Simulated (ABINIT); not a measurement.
NaF (Villiaumite), treated twice.

The structure is cubic, space group Fm-3m (No. 225). Conventional cell: a = 4.640 Å, b = 4.640 Å, c = 4.640 Å, α = 90.00°, β = 90.00°, γ = 90.00°. Nearest to Na lie 6 F at 2.32 Å. Nearest to F lie 6 Na at 2.32 Å. Farther neighbours and most contacts between anions are not listed.

```xyz
2
Lattice="0.0000 2.3200 2.3200 2.3200 0.0000 2.3200 2.3200 2.3200 0.0000" Properties=species:S:1:pos:R:3 pbc="T T T"
Na    0.0000    0.0000    0.0000
F     2.3200    2.3200    2.3200
```

The cell and positions come from the Crystallography Open Database and are kept as given unless a step says otherwise.

The first (ABINIT, G0W0 on PBEsol, norm-conserving files, 4×4×4 mesh, 38 bands, screening to 130.6 eV, Godby-Needs plasmon pole) moved the gap on the mesh from 6.18 eV to 10.47 eV.

What gap does the second give (ABINIT, evGW on PBEsol, norm-conserving files, 4×4×4 mesh, 38 bands, screening to 130.6 eV, Godby-Needs plasmon pole, carried to self-consistency)?

12.31 eV, that is +1.84 eV from the first. Updating W too weakens the screening and widens the gap further.

The 4×4×4 mesh is coarse for this cell, which bears on the long-range parts of exchange and screening.

In the updated screening the q = 0 part is built from Kohn-Sham bands under a rigid shift, the other q from the quasiparticle levels.

Measured cost of this study's runs, whether or not they are used above (ABINIT, PBEsol, NaF, 2 atoms, cutoff 38 Ha), all on 4 MPI ranks of Arm Neoverse V2, shared host:

| run | k-mesh | bands | screening cutoff | frequencies | runs | wall time |
| --- | --- | --- | --- | --- | --- | --- |
| SCF | 8×8×8 | – | – | – | 1 | 7.3 s |
| states at fixed density | 4×4×4 | 42 | – | – | 1 | 3.8 s |
| screening | 4×4×4 | 38 | 4.8 Ha | plasmon pole | 1 | 4.3 s |
| G0W0 self-energy | 4×4×4 | 38 | 4.8 Ha | plasmon pole | 1 | 2.1 s |
| screening, one cycle | 4×4×4 | 38 | 4.8 Ha | plasmon pole | 8 | 2.1 to 4 s each |
| evGW self-energy, one cycle | 4×4×4 | 38 | 4.8 Ha | plasmon pole | 4 | 12 to 13 s each |

Each time is that of one step. Some steps read the files of earlier runs, which need not all be listed here.

[Paths, hosts, dates, memory and timing lines, banners, echoed tables and standing remarks are left out of the program output.]

[Logs are printed without paths, hosts, clocks, repeated set-up lines and the standing remarks that a program may print on its own settings, such as how far it seeks lower states.]

[Runs of the session that timed out or met a known fault of the program may be left out.]

[Hosts, paths, dates, database ids (printed as entryN), source tags and the programs' standing remarks are cut or masked in the printed files.]

[G0W0 gaps are taken among the corrected bands and points alone; a level outside them can change the order at an edge.]

[Where the unnamed code stands beside ABINIT at settings called matched, ABINIT's density can come from a denser mesh and the files from another edition; pairs whose starting gaps differed by over 0.03 eV were left out, so agreement reads better than it is.]
